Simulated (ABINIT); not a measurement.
A series of runs on AlN (P6_3mc).

The database entry behind the starting cell differs from later determinations by our own check (inner coordinate u about 0.002 short), so it need not match the best structure at ambient conditions.

```xyz
4
Lattice="3.1130 0.0000 0.0000 -1.5565 2.6959 0.0000 0.0000 0.0000 4.9810" Properties=species:S:1:pos:R:3 pbc="T T T"
Al    0.0000    1.7973    0.0000
Al    1.5565    0.8986    2.4905
N     0.0000    1.7973    1.8928
N     1.5565    0.8986    4.3833
```

The cell and positions come from the Crystallography Open Database and are kept as given unless a step says otherwise.

One G0W0 run on PBE (6×6×4 mesh, 151 bands, screening to 179.6 eV, Godby-Needs plasmon pole) corrected all points of the mesh. The rows give the highest filled level at some of them and its correction, each set counted from its own valence top. Program: ABINIT 10.8.3.

```tsv
k point	PBE level (eV)	correction (eV)
(0.333, 0.333, 0.000)	-2.371	-0.372
(0.167, 0.167, 0.500)	-1.197	-0.220
(0.333, 0.167, 0.250)	-0.9171	-0.168
(0.333, 0.000, 0.250)	-0.7443	-0.143
(0.000, 0.000, 0.500)	-0.5148	-0.095
(0.000, 0.000, 0.250)	-0.28	-0.049
Γ	0	0.000
```

Fit the values against the PBE level by a straight line and predict the withheld point, (0.333, 0.167, 0.000) (PBE level = -1.412). How good is the prediction?

Least squares: the means are x = -0.8607 and y = -0.149 eV; Σ(x − x̄)(y − ȳ) = 0.5669 and Σ(x − x̄)² = 3.61, so the slope is 0.1571.

correction: -0.014 +0.1571 x eV, with an r.m.s. residual of 0.012 eV. It predicts -0.236 eV; the run gave -0.244 eV, a miss of −0.008 eV, 2 % of the range of the series. The prediction is good.

A rigid shift has slope zero. Here the highest filled band is stretched by 15.7 %, and over these points the correction spans 0.37 eV.

Limits: not at the basis limit.

Wall times in the study that this comes from, which may hold more runs than are used here (ABINIT, PBE, AlN, 4 atoms, k-mesh 6×6×4, cutoff 36 Ha), all on 4 MPI ranks of Arm Neoverse V2, shared host:

| run | bands | screening cutoff | frequencies | wall time |
| --- | --- | --- | --- | --- |
| SCF | – | – | – | 6.5 s |
| states at fixed density | 159 | – | – | 82 s |
| screening | 151 | 6.6 Ha | plasmon pole | 1.8 min |
| G0W0 self-energy | 151 | 6.6 Ha | plasmon pole | 38 min |

Each time is that of one step. Some steps read the files of earlier runs, which need not all be listed here.

[Paths, hosts, dates, memory and timing lines, banners, echoed tables and standing remarks are left out of the program output.]

[Logs are printed without paths, hosts, clocks, repeated set-up lines and the standing remarks that a program may print on its own settings, such as how far it seeks lower states.]

[Runs of the session that timed out or met a known fault of the program may be left out.]

[Hosts, paths, dates, database ids (printed as entryN), source tags and the programs' standing remarks are cut or masked in the printed files.]

[G0W0 gaps are taken among the corrected bands and points alone; a level outside them can change the order at an edge.]

[Where the unnamed code stands beside ABINIT at settings called matched, ABINIT's density can come from a denser mesh and the files from another edition; pairs whose starting gaps differed by over 0.03 eV were left out, so agreement reads better than it is.]
